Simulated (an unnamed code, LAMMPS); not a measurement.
**An extra electron or hole in a frame of Ca2+ triflate in propylene carbonate and dimethoxyethane and ethylene carbonate from 300 K (124 atoms)**

Does an extra electron or hole in a frame of Ca2+ triflate in propylene carbonate and dimethoxyethane and ethylene carbonate from 300 K (124 atoms) stay spread out, or do the atoms trap it?

Method: Kohn-Sham DFT, PBEsol, PAW (set soft_2), plane waves, in the unnamed code.

## Step 1: Starting point

The cell holds 124 atoms: 32 C, 27 O, 56 H, 2 S, 6 F and 1 Ca. Its edges and angles: a = 11.275 Å, b = 11.275 Å, c = 11.275 Å, α = 90.0°, β = 90.0°, γ = 90.0°. 3 propylene carbonate, 3 dimethoxyethane, 2 ethylene carbonate, 1 Ca2+, 2 triflate placed at random, at 1.26 g/cm³; overlaps pushed apart, then 10 ps at 550 K with divalent ions of Li, Roberts, Chakravorty and Merz (J. Chem. Theory Comput. 9, 2733 (2013)); MMFF94 bonds, angles, torsions, charges and radii (Halgren, J. Comput. Chem. 17, 490 (1996)) in harmonic and 12-6 forms; charges of ions scaled by 0.8. Snapshot after 30 ps at 300 K and fixed volume.

Limits known from the start: The network of contacts between molecules at the start is that of the classical potential that made the cell, and needn't be the one that DFT or experiment would give. The Brillouin zone is sampled at Γ only, in a cell whose shortest periodic width is 11 Å. The liquid is relaxed first, so the results are those of a frozen frame at zero temperature.

## Step 2: Single point at the start

A single point comes first, to see the forces before anything moves.

input.yaml

```yaml
crystal:
  lattice:
    - [11.27467, 0.0, 0.0]
    - [0.0, 11.27467, 0.0]
    - [0.0, 0.0, 11.27467]
  atoms:
    - { symbol: C, position: [0.53924, 0.00728, 0.41262] }
    - { symbol: O, position: [0.45407, 0.04043, 0.32933] }
    - { symbol: C, position: [0.33599, 0.03918, 0.38283] }
    - { symbol: C, position: [0.28623, 0.91084, 0.38998] }
    - { symbol: O, position: [0.17043, 0.90363, 0.443] }
    - { symbol: C, position: [0.1525, 0.7818, 0.46607] }
    - { symbol: H, position: [0.59968, 0.08129, 0.4354] }
    - { symbol: H, position: [0.49937, 0.98644, 0.49812] }
    - { symbol: H, position: [0.58, 0.92846, 0.36798] }
    - { symbol: H, position: [0.33428, 0.08522, 0.46945] }
    - { symbol: H, position: [0.28493, 0.10868, 0.33039] }
    - { symbol: H, position: [0.27719, 0.86952, 0.30138] }
    - { symbol: H, position: [0.3451, 0.8517, 0.44592] }
    - { symbol: H, position: [0.21011, 0.76309, 0.54504] }
    - { symbol: H, position: [0.05522, 0.75986, 0.48453] }
    - { symbol: H, position: [0.18479, 0.72623, 0.39255] }
    - { symbol: C, position: [0.02806, 0.79895, 0.07072] }
    - { symbol: O, position: [0.98228, 0.83293, 0.95254] }
    - { symbol: C, position: [0.91404, 0.73225, 0.90857] }
    - { symbol: C, position: [0.92281, 0.72758, 0.7795] }
    - { symbol: O, position: [0.88225, 0.83414, 0.72482] }
    - { symbol: C, position: [0.78047, 0.8096, 0.65398] }
    - { symbol: H, position: [0.96188, 0.76796, 0.12976] }
    - { symbol: H, position: [0.09926, 0.7343, 0.05923] }
    - { symbol: H, position: [0.05962, 0.88265, 0.1113] }
    - { symbol: H, position: [0.95034, 0.65376, 0.94831] }
    - { symbol: H, position: [0.82522, 0.74366, 0.93328] }
    - { symbol: H, position: [0.01777, 0.72822, 0.75602] }
    - { symbol: H, position: [0.8843, 0.65521, 0.74102] }
    - { symbol: H, position: [0.73957, 0.89289, 0.62853] }
    - { symbol: H, position: [0.80767, 0.74534, 0.5829] }
    - { symbol: H, position: [0.71065, 0.76918, 0.7036] }
    [... 86 atom lines left out ...]
    - { symbol: O, position: [0.75848, 0.96248, 0.98195] }
    - { symbol: C, position: [0.68977, 0.14938, 0.10857] }
    - { symbol: F, position: [0.69163, 0.18443, 0.22229] }
    - { symbol: F, position: [0.57882, 0.11538, 0.08031] }
    - { symbol: F, position: [0.7126, 0.24257, 0.04279] }
    - { symbol: Ca, position: [0.95034, 0.00945, 0.85861] }
kpoints:
  mp_grid: { grid: [1, 1, 1] }
hamiltonian:
  xc: pbesol
scf:
  occupations: { method: fixed }
output:
  forces: true
```

Run with:

```bash
$ dft run input.yaml --threads 4 --pin off --max-ram 8192MiB --backend cpu --events-out ev --progress --plain --runs-dir out
```

Numbers of over 12 decimals in the logs are rounded to 6 here.

The program printed:

```text
[...]
Pseudopotentials: kind: paw
Pseudopotential: C, paw, valence charge 4, recommended cutoff 420 eV (normal), C.paw
Pseudopotential: O, paw, valence charge 6, recommended cutoff 420 eV (normal), O.paw
Pseudopotential: H, paw, valence charge 1, recommended cutoff 420 eV (normal), H.paw
Pseudopotential: S, paw, valence charge 6, recommended cutoff 420 eV (normal), S.paw
Pseudopotential: F, paw, valence charge 7, recommended cutoff 420 eV (normal), F.paw
Pseudopotential: Ca, paw, valence charge 10, recommended cutoff 420 eV (normal), Ca.paw
[...]
Crystal: 124 atoms, lattice volume = 1433.216 Å³
Basis set: ecut = 420 eV, 28017 PW (Γ), exchange–correlation on 160×160×160 points (8 copies of the dense FFT grid, shifted against one another)
Bands: 329, of which v1, the nominal top of the filled ones, is band 205 counted from 1 (204 counted from 0)
Symmetry: 1 space group operations
Space group: P1 (ITA 1), of the structure as read, at distance tolerance 1.1e-4 Å
k-points: 1
[...]
Initial density: superposition of atomic densities (neutral atoms: chi_scale 0, normalization atom), corrected by the library's trained network
Initial wavefunctions: pseudopotential atomic-orbital guess
[...]
SCF iter   1: F=—  HF=-32265.793584 eV  |F-HF|=—  |Δ(HF+E_count)|=         —  Δρ=7.83e-3  dr2=7.60e-1  ethr=1.77e-3  ⟨swp⟩=5.0  Hψ=1114  notcnv=0  defer=120
preconditioner: auto → Resta (q_TF=auto, 2.215 Å⁻¹)  ε∞=2.4  [insulator: Δε(μ)=4.235 eV  Ē_g=16.072 eV  n_scr=250 (ndim 8)  ℏωp=19.2 eV  f_vac=0.294  ε∞_Penn≈2.4]
SCF iter   2: F=—  HF=-32265.633459 eV  |F-HF|=—  |Δ(HF+E_count)|=   1.60e-1  Δρ=3.07e-3  dr2=1.37e-1  ethr=1.85e-4  ⟨swp⟩=2.0  Hψ=489  notcnv=0  defer=122
SCF iter   3: F=—  HF=-32265.632025 eV  |F-HF|=—  |Δ(HF+E_count)|=   1.43e-3  Δρ=1.48e-3  dr2=3.83e-2  ethr=3.33e-5  ⟨swp⟩=2.0  Hψ=404  notcnv=0  defer=59
automatic band count: iteration 3 solves 266 bands in place of 329: the levels show a gap, and the empty bands left out lie too high to hold charge; the band table lists the bands solved (type scf.n_extra_bands for more)
SCF iter   4: F=—  HF=-32265.633161 eV  |F-HF|=—  |Δ(HF+E_count)|=   1.14e-3  Δρ=5.57e-4  dr2=6.14e-3  ethr=9.34e-6  ⟨swp⟩=3.0  Hψ=405  notcnv=0  defer=59
SCF iter   5: F=—  HF=-32265.634133 eV  |F-HF|=—  |Δ(HF+E_count)|=   9.72e-4  Δρ=3.48e-4  dr2=1.75e-3  ethr=1.50e-6  ⟨swp⟩=3.0  Hψ=472  notcnv=0  defer=59
[...]
SCF iter  10: F=—  HF=-32265.632670 eV  |F-HF|=—  |Δ(HF+E_count)|=   4.24e-7  Δρ=3.52e-6  dr2=1.76e-7  ethr=1.55e-10  ⟨swp⟩=2.0  Hψ=406  notcnv=0  defer=58
SCF iter  11: F=-32265.632670 eV  HF=-32265.632670 eV  |F-HF|=6.44e-9  |Δ(HF+E_count)|=   4.58e-8  Δρ=1.24e-6  dr2=2.20e-8  ethr=2.44e-11  ⟨swp⟩=4.0  Hψ=845  notcnv=0
SCF 1 converged in 11 iterations: F = -32265.632670 eV  dr2 = 2.20e-8
[...]
SCF converged after 11 iterations
Free energy (F): -32265.632670 eV
Harris-Foulkes:  -32265.632670 eV  (|F-HF|=6.44e-9)
Internal energy: -32265.632670 eV  (E = F + TS)
E sigma→0 (E₀):  -32265.632670 eV
Fermi energy:    -0.360093 eV
--- Per-component energies (eV) ---
[...]
Σ components = -32265.632670   (vs F -32265.632670, Δ=0.00e0)
--- Forces (eV/Å), atoms counted from 1 ---
  atom   1  C      0.67712125    -0.54374850    -0.37228871
  atom   2  O     -2.34470071     0.52539672     0.57003817
  atom   3  C     -0.07104119     0.84626149    -1.03434159
  atom   4  C     -0.20941612     0.36117178     0.47077242
[...]
atom 124  Ca    -0.33134610     1.04322984    -0.54435148
  max |Σ_I F_I| component: 8.54e-5 eV/Å
```

Elapsed: 13 s, on 4 threads of AMD EPYC 9R14 (Zen 4), shared host; peak memory 1.8 GiB.

The column dr2 measures how far the density is from self-consistency, as an energy; F and HF (Harris–Foulkes) agree once it is small.

The r.m.s. force at the start is 0.96 eV/Å.

## Step 3: Relaxation

The atoms are relaxed in the fixed cell, aiming at the force tolerance of the input.

input.yaml

```yaml
crystal:
  lattice:
    - [11.27467, 0.0, 0.0]
    - [0.0, 11.27467, 0.0]
    - [0.0, 0.0, 11.27467]
  atoms:
    [... the 124 atom lines of step 2 ...]
kpoints:
  mp_grid: { grid: [1, 1, 1] }
hamiltonian:
  xc: pbesol
scf:
  occupations: { method: fixed }
output:
  forces: true
relax:
  f_tol: 0.06
  max_steps: 150
```

The program printed:

```text
[...]
Crystal: 124 atoms, lattice volume = 1433.216 Å³
Basis set: ecut = 420 eV, 28017 PW (Γ), exchange–correlation on 160×160×160 points (8 copies of the dense FFT grid, shifted against one another)
Bands: 329, of which v1, the nominal top of the filled ones, is band 205 counted from 1 (204 counted from 0)
Symmetry: 1 space group operations
[...]
k-points: 1
[...]
SCF iter   1: F=—  HF=-32265.793584 eV  |F-HF|=—  |Δ(HF+E_count)|=         —  Δρ=7.83e-3  dr2=7.60e-1  ethr=1.77e-3  ⟨swp⟩=5.0  Hψ=1114  notcnv=0  defer=120
[...]
SCF iter   7: F=-32265.632660 eV  HF=-32265.632657 eV  |F-HF|=3.06e-6  |Δ(HF+E_count)|=   7.35e-5  Δρ=4.41e-5  dr2=2.58e-5  ethr=2.20e-8  ⟨swp⟩=3.0  Hψ=863  notcnv=0
SCF 1 converged in 7 iterations: F = -32265.632660 eV  dr2 = 2.58e-5
[...]
relax step   1: F+E_penalty+E_count = -32265.63265984 eV  Δ(F+E_penalty+E_count) = +0.000e0 eV  max|allowed force component| = 3.958e0 eV/Å  Δτ_max = 0.0000 Å  (7 SCF iters, dr2 threshold 9.00e-5 eV, accepted)
[... from here on, the SCF cycles and remarks between the steps are left out ...]
relax step   2: F+E_penalty+E_count = -32270.45484208 eV  Δ(F+E_penalty+E_count) = -4.822e0 eV  max|allowed force component| = 1.889e0 eV/Å  Δτ_max = 0.1936 Å  (8 SCF iters, dr2 threshold 1.00e-4 eV, accepted)
relax step   3: F+E_penalty+E_count = -32271.42530621 eV  Δ(F+E_penalty+E_count) = -9.705e-1 eV  max|allowed force component| = 1.088e0 eV/Å  Δτ_max = 0.1924 Å  (7 SCF iters, dr2 threshold 1.00e-4 eV, accepted)
relax step   4: F+E_penalty+E_count = -32271.77175754 eV  Δ(F+E_penalty+E_count) = -3.465e-1 eV  max|allowed force component| = 4.117e-1 eV/Å  Δτ_max = 0.1916 Å  (6 SCF iters, dr2 threshold 1.00e-4 eV, accepted)
relax step   5: F+E_penalty+E_count = -32271.94083813 eV  Δ(F+E_penalty+E_count) = -1.691e-1 eV  max|allowed force component| = 2.557e-1 eV/Å  Δτ_max = 0.1941 Å  (7 SCF iters, dr2 threshold 2.43e-5 eV, accepted)
relax step   6: F+E_penalty+E_count = -32272.04804715 eV  Δ(F+E_penalty+E_count) = -1.072e-1 eV  max|allowed force component| = 3.824e-1 eV/Å  Δτ_max = 0.1951 Å  (7 SCF iters, dr2 threshold 9.36e-6 eV, accepted)
relax step   7: F+E_penalty+E_count = -32272.11587647 eV  Δ(F+E_penalty+E_count) = -6.783e-2 eV  max|allowed force component| = 6.052e-1 eV/Å  Δτ_max = 0.1946 Å  (6 SCF iters, dr2 threshold 5.64e-5 eV, accepted)
relax step   8: F+E_penalty+E_count = -32272.16889661 eV  Δ(F+E_penalty+E_count) = -5.302e-2 eV  max|allowed force component| = 6.007e-1 eV/Å  Δτ_max = 0.1581 Å  (6 SCF iters, dr2 threshold 1.00e-4 eV, accepted)
relax step   9: F+E_penalty+E_count = -32272.22078666 eV  Δ(F+E_penalty+E_count) = -5.189e-2 eV  max|allowed force component| = 4.908e-1 eV/Å  Δτ_max = 0.1861 Å  (6 SCF iters, dr2 threshold 1.00e-4 eV, accepted)
relax step  10: F+E_penalty+E_count = -32272.25275656 eV  Δ(F+E_penalty+E_count) = -3.197e-2 eV  max|allowed force component| = 2.980e-1 eV/Å  Δτ_max = 0.1922 Å  (6 SCF iters, dr2 threshold 1.00e-4 eV, accepted)
relax step  11: F+E_penalty+E_count = -32272.27274228 eV  Δ(F+E_penalty+E_count) = -1.999e-2 eV  max|allowed force component| = 1.140e-1 eV/Å  Δτ_max = 0.1649 Å  (6 SCF iters, dr2 threshold 3.28e-5 eV, accepted)
relax step  12: F+E_penalty+E_count = -32272.28524419 eV  Δ(F+E_penalty+E_count) = -1.250e-2 eV  max|allowed force component| = 1.320e-1 eV/Å  Δτ_max = 0.1043 Å  (9 SCF iters, accepted)
relax step  13: F+E_penalty+E_count = -32272.29552700 eV  Δ(F+E_penalty+E_count) = -1.028e-2 eV  max|allowed force component| = 1.501e-1 eV/Å  Δτ_max = 0.1168 Å  (9 SCF iters, accepted)
relax step  14: F+E_penalty+E_count = -32272.30322174 eV  Δ(F+E_penalty+E_count) = -7.695e-3 eV  max|allowed force component| = 1.587e-1 eV/Å  Δτ_max = 0.1201 Å  (6 SCF iters, dr2 threshold 2.25e-5 eV, accepted)
relax step  15: F+E_penalty+E_count = -32272.30825085 eV  Δ(F+E_penalty+E_count) = -5.029e-3 eV  max|allowed force component| = 1.202e-1 eV/Å  Δτ_max = 0.0648 Å  (6 SCF iters, dr2 threshold 2.52e-5 eV, accepted)
relax step  16: F+E_penalty+E_count = -32272.31421418 eV  Δ(F+E_penalty+E_count) = -5.963e-3 eV  max|allowed force component| = 6.914e-2 eV/Å  Δτ_max = 0.0648 Å  (7 SCF iters, dr2 threshold 8.28e-6 eV, accepted)
relax step  17: F+E_penalty+E_count = -32272.31832230 eV  Δ(F+E_penalty+E_count) = -4.108e-3 eV  max|allowed force component| = 6.535e-2 eV/Å  Δτ_max = 0.0822 Å  (9 SCF iters, accepted)
relax step  18: F+E_penalty+E_count = -32272.32050417 eV  Δ(F+E_penalty+E_count) = -2.182e-3 eV  max|allowed force component| = 7.992e-2 eV/Å  Δτ_max = 0.0648 Å  (9 SCF iters, accepted)
relax step  19: F+E_penalty+E_count = -32272.32288657 eV  Δ(F+E_penalty+E_count) = -2.382e-3 eV  max|allowed force component| = 8.223e-2 eV/Å  Δτ_max = 0.0614 Å  (7 SCF iters, dr2 threshold 5.71e-6 eV, accepted)
relax step  20: F+E_penalty+E_count = -32272.32573325 eV  Δ(F+E_penalty+E_count) = -2.847e-3 eV  max|allowed force component| = 8.666e-2 eV/Å  Δτ_max = 0.0879 Å  (7 SCF iters, dr2 threshold 6.76e-6 eV, accepted)
relax step  21: F+E_penalty+E_count = -32272.32797272 eV  Δ(F+E_penalty+E_count) = -2.239e-3 eV  max|allowed force component| = 1.068e-1 eV/Å  Δτ_max = 0.0876 Å  (7 SCF iters, dr2 threshold 7.51e-6 eV, accepted)
relax step  22: F+E_penalty+E_count = -32272.33008190 eV  Δ(F+E_penalty+E_count) = -2.109e-3 eV  max|allowed force component| = 1.141e-1 eV/Å  Δτ_max = 0.0602 Å  (6 SCF iters, dr2 threshold 1.14e-5 eV, accepted)
relax step  23: F+E_penalty+E_count = -32272.33278230 eV  Δ(F+E_penalty+E_count) = -2.700e-3 eV  max|allowed force component| = 1.206e-1 eV/Å  Δτ_max = 0.0715 Å  (6 SCF iters, dr2 threshold 1.30e-5 eV, accepted)
relax step  24: F+E_penalty+E_count = -32272.33555233 eV  Δ(F+E_penalty+E_count) = -2.770e-3 eV  max|allowed force component| = 1.372e-1 eV/Å  Δτ_max = 0.0920 Å  (7 SCF iters, dr2 threshold 1.45e-5 eV, accepted)
relax step  25: F+E_penalty+E_count = -32272.33754073 eV  Δ(F+E_penalty+E_count) = -1.988e-3 eV  max|allowed force component| = 1.883e-1 eV/Å  Δτ_max = 0.1034 Å  (7 SCF iters, dr2 threshold 1.88e-5 eV, accepted)
relax step  26: F+E_penalty+E_count = -32272.33971242 eV  Δ(F+E_penalty+E_count) = -2.172e-3 eV  max|allowed force component| = 1.730e-1 eV/Å  Δτ_max = 0.0491 Å  (5 SCF iters, dr2 threshold 3.54e-5 eV, accepted)
relax step  27: F+E_penalty+E_count = -32272.34332429 eV  Δ(F+E_penalty+E_count) = -3.612e-3 eV  max|allowed force component| = 9.418e-2 eV/Å  Δτ_max = 0.0540 Å  (6 SCF iters, dr2 threshold 2.53e-5 eV, accepted)
relax step  28: F+E_penalty+E_count = -32272.34840796 eV  Δ(F+E_penalty+E_count) = -5.084e-3 eV  max|allowed force component| = 1.488e-1 eV/Å  Δτ_max = 0.1823 Å  (10 SCF iters, accepted)
relax step  29: F+E_penalty+E_count = -32272.35207275 eV  Δ(F+E_penalty+E_count) = -3.665e-3 eV  max|allowed force component| = 9.940e-2 eV/Å  Δτ_max = 0.0155 Å  (5 SCF iters, dr2 threshold 6.56e-6 eV, accepted)
[...]
relax step  31: F+E_penalty+E_count = -32272.36216358 eV  Δ(F+E_penalty+E_count) = -5.995e-3 eV  max|allowed force component| = 1.261e-1 eV/Å  Δτ_max = 0.1690 Å  (10 SCF iters, accepted)
[...]
relax step  34: F+E_penalty+E_count = -32272.37225385 eV  Δ(F+E_penalty+E_count) = -2.919e-3 eV  max|allowed force component| = 6.560e-2 eV/Å  Δτ_max = 0.1348 Å  (9 SCF iters, accepted)
relax step  35: F+E_penalty+E_count = -32272.37505648 eV  Δ(F+E_penalty+E_count) = -2.803e-3 eV  max|allowed force component| = 5.680e-2 eV/Å  Δτ_max = 0.1266 Å  (9 SCF iters, accepted)
relax step  36: F+E_penalty+E_count = -32272.37874518 eV  Δ(F+E_penalty+E_count) = -3.689e-3 eV  max|allowed force component| = 1.116e-1 eV/Å  Δτ_max = 0.1938 Å  (10 SCF iters, accepted)
[...]
relax step  41: F+E_penalty+E_count = -32272.40481012 eV  Δ(F+E_penalty+E_count) = -7.765e-3 eV  max|allowed force component| = 1.179e-1 eV/Å  Δτ_max = 0.0679 Å  (5 SCF iters, dr2 threshold 2.99e-5 eV, accepted)
relax step  42: F+E_penalty+E_count = -32272.41695374 eV  Δ(F+E_penalty+E_count) = -1.214e-2 eV  max|allowed force component| = 1.335e-1 eV/Å  Δτ_max = 0.1955 Å  (8 SCF iters, dr2 threshold 5.69e-6 eV, accepted)
relax step  43: F+E_penalty+E_count = -32272.42402421 eV  Δ(F+E_penalty+E_count) = -7.070e-3 eV  max|allowed force component| = 1.786e-1 eV/Å  Δτ_max = 0.1955 Å  (7 SCF iters, dr2 threshold 7.30e-6 eV, accepted)
relax step  44: F+E_penalty+E_count = -32272.43136328 eV  Δ(F+E_penalty+E_count) = -7.339e-3 eV  max|allowed force component| = 1.247e-1 eV/Å  Δτ_max = 0.0473 Å  (5 SCF iters, dr2 threshold 3.19e-5 eV, accepted)
relax step  45: F+E_penalty+E_count = -32272.44438970 eV  Δ(F+E_penalty+E_count) = -1.303e-2 eV  max|allowed force component| = 2.013e-1 eV/Å  Δτ_max = 0.1017 Å  (7 SCF iters, dr2 threshold 7.59e-6 eV, accepted)
relax step  46: F+E_penalty+E_count = -32272.44929402 eV  Δ(F+E_penalty+E_count) = -4.904e-3 eV  max|allowed force component| = 3.081e-1 eV/Å  Δτ_max = 0.1101 Å  (6 SCF iters, dr2 threshold 1.98e-5 eV, accepted)
relax step  47: F+E_penalty+E_count = -32272.45227584 eV  Δ(F+E_penalty+E_count) = -2.982e-3 eV  max|allowed force component| = 2.311e-1 eV/Å  Δτ_max = 0.0343 Å  (5 SCF iters, dr2 threshold 9.49e-5 eV, accepted)
relax step  48: F+E_penalty+E_count = -32272.45726266 eV  Δ(F+E_penalty+E_count) = -4.987e-3 eV  max|allowed force component| = 9.839e-2 eV/Å  Δτ_max = 0.0430 Å  (5 SCF iters, dr2 threshold 3.01e-5 eV, accepted)
relax step  49: F+E_penalty+E_count = -32272.45932740 eV  Δ(F+E_penalty+E_count) = -2.065e-3 eV  max|allowed force component| = 4.449e-2 eV/Å  Δτ_max = 0.0406 Å  (9 SCF iters, accepted)
SCF converged after 9 iterations
Free energy (F): -32272.459327 eV
[...]
Internal energy: -32272.459327 eV  (E = F + TS)
E sigma→0 (E₀):  -32272.459327 eV
Fermi energy:    -0.314447 eV
[...]
--- Forces (eV/Å), atoms counted from 1 ---
  atom   1  C     -0.00155567     0.00105826    -0.00251769
  atom   2  O      0.00073092    -0.00001423     0.00167242
  atom   3  C     -0.00060702     0.00061912     0.00016467
  atom   4  C     -0.00401467    -0.00030683    -0.00070091
  atom   5  O      0.00554075     0.00374510     0.00182948
  atom   6  C     -0.00528410    -0.00602960     0.00098892
  atom   7  H      0.00024804     0.00078313     0.00012004
  atom   8  H      0.00020066    -0.00020778    -0.00026355
  atom   9  H      0.00137682     0.00009321     0.00002566
  atom  10  H      0.00031634    -0.00014583    -0.00053059
  atom  11  H      0.00036737     0.00026095    -0.00048412
  atom  12  H     -0.00048353     0.00077165     0.00165180
  atom  13  H      0.00138751     0.00060172    -0.00024265
  atom  14  H      0.00055872     0.00087043    -0.00026755
[...]
atom 123  F     -0.00014364    -0.00061442    -0.00217840
  atom 124  Ca    -0.00165967    -0.00206168     0.00394042
  max |Σ_I F_I| component: 1.70e-4 eV/Å
--- Relaxed structure (49 steps of the walk, 49 accepted, 0 SCFs on fresh bases) ---
  F+E_penalty+E_count = -32272.45932740 eV   max|allowed force component| = 4.449e-2 eV/Å
  atoms:
    - { symbol: C, position: [0.554023, -0.054222, 0.426637] }
    - { symbol: O, position: [0.477786, -0.00841432, 0.337994] }
    - { symbol: C, position: [0.359544, 0.00608872, 0.376592] }
    - { symbol: C, position: [0.290214, 0.890742, 0.369578] }
[...]
- { symbol: Ca, position: [0.961156, 0.043271, 0.857256] }
```

Run time: 4.1 min. Hardware: 4 threads; peak memory 1.7 GiB; 15 min of CPU time.

The relaxation converged after 49 steps, 6.83 eV below its start, with a largest force component of 0.044 eV/Å.

(Part 1 of 4 ends here.)

[Logs are printed without paths, hosts, clocks, repeated set-up lines and the standing remarks that a program may print on its own settings, such as how far it seeks lower states.]

[Hosts, paths, dates, database ids (printed as entryN), source tags and the programs' standing remarks are cut or masked in the printed files.]

[The MMFF94 radii named for the starting cell were scaled by 0.96; in molecules described by MMFF94, hydrogen bound to N, O or S took a small fixed 12-6 site in their place.]
